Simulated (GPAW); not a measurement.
Consider Pd (Palladium, Fm-3m).

```xyz
1
Lattice="0.0000 1.9465 1.9465 1.9465 0.0000 1.9465 1.9465 1.9465 0.0000" Properties=species:S:1:pos:R:3 pbc="T T T"
Pd    0.0000    0.0000    0.0000
```

Absorber: atom 1, with 12 Pd at 2.75 Å (cuboctahedral, site symmetry m-3m). Method: GPAW, LDA, excited-electron core hole (neutral cell), 16-atom cell with 6.7 Å between holes, 5×5×5 k points, dipole transitions, Gaussian full width 2.25 eV up to 4 eV, rising linearly to 3.5 eV at 25 eV.

Question: What does the Pd L₃ edge look like?

Main maxima up to 30 eV above the zero (height): 1.4 eV (0.80), 12.4 eV (1.34), 21.4 eV (1.20) and 28.0 eV (1.55). At an L edge the dipole rule selects empty d (and weakly s) states on the absorber, and this run shows no strong white line at the onset; the kept electron can fill the absorber's last d holes, so the method may weaken a line that a measurement shows. 

The Pd L₃ spectrum (energy from the lowest empty level; intensity scaled to a mean of 1 over the first 20 eV):

| E (eV) | intensity |
| --- | --- |
| -2.0 | 0.04 |
| -1.4 | 0.14 |
| -0.8 | 0.33 |
| -0.2 | 0.56 |
| 0.4 | 0.74 |
| 1.0 | 0.80 |
| 1.6 | 0.80 |
| 2.2 | 0.79 |
| 2.8 | 0.77 |
| 3.4 | 0.75 |
| 4.0 | 0.73 |
| 4.6 | 0.69 |
| 5.2 | 0.67 |
| 5.8 | 0.69 |
| 6.4 | 0.76 |
| 7.0 | 0.86 |
| 7.6 | 0.93 |
| 8.2 | 0.94 |
| 8.8 | 0.93 |
| 9.4 | 0.96 |
| 10.0 | 1.05 |
| 10.6 | 1.16 |
| 11.2 | 1.26 |
| 11.8 | 1.32 |
| 12.4 | 1.34 |
| 13.0 | 1.33 |
| 13.6 | 1.33 |
| 14.2 | 1.33 |
| 14.8 | 1.32 |
| 15.4 | 1.30 |
| 16.0 | 1.25 |
| 16.6 | 1.19 |
| 17.2 | 1.11 |
| 17.8 | 1.02 |
| 18.4 | 0.95 |
| 19.0 | 0.93 |
| 19.6 | 0.98 |
| 20.2 | 1.08 |
| 20.8 | 1.17 |
| 21.4 | 1.20 |
| 22.0 | 1.15 |
| 22.6 | 1.04 |
| 23.2 | 0.92 |
| 23.8 | 0.84 |
| 24.4 | 0.83 |
| 25.0 | 0.90 |
| 25.6 | 1.05 |
| 26.2 | 1.23 |
| 26.8 | 1.39 |
| 27.4 | 1.51 |
| 28.0 | 1.55 |
| 28.6 | 1.53 |
| 29.2 | 1.45 |
| 29.8 | 1.34 |
| 30.4 | 1.20 |
| 31.0 | 1.07 |
| 31.6 | 0.96 |

Only the L₃ part is meant: spin–orbit coupling of the core level isn't computed and the L₂ copy isn't added. The script folds with a Gaussian, whereas the core hole's own line is a Lorentzian, so the onset is too steep and the first peak too high. Lifetime broadening is put in by hand, and intensities beyond about 20 eV depend on it and on the partial waves. The structure is a published determination, not relaxed.

Run times and hardware (GPAW, LDA, Pd, cutoff 430 eV), all on 4 MPI ranks of Arm Neoverse N1, shared host:

| run | atoms | k-mesh | spectrum's k-mesh | empty bands | core hole | wall time |
| --- | --- | --- | --- | --- | --- | --- |
| SCF | 1 | 11×11×11 | – | – | – | 10 s |
| core-level spectrum | 16 | 5×5×5 | 5×5×5 | 223 | XCH | 11 min |

[Banner, clock and machine lines of the logs are left out without a mark of their own.]

[Logs are printed without paths, hosts, clocks, repeated set-up lines and the standing remarks that a program may print on its own settings, such as how far it seeks lower states.]

[Hosts, paths, dates, database ids (printed as entryN), source tags and the programs' standing remarks are cut or masked in the printed files.]

[Lists of maxima count a maximum above −3 eV only where it reaches 4 % of the highest in the window and stands out from its surroundings by 2 % of it (1.5 % where it reaches 55 %); shoulders and weaker maxima are passed over, and of the rest the first, up to two pre-edge ones and the few strongest are named.]
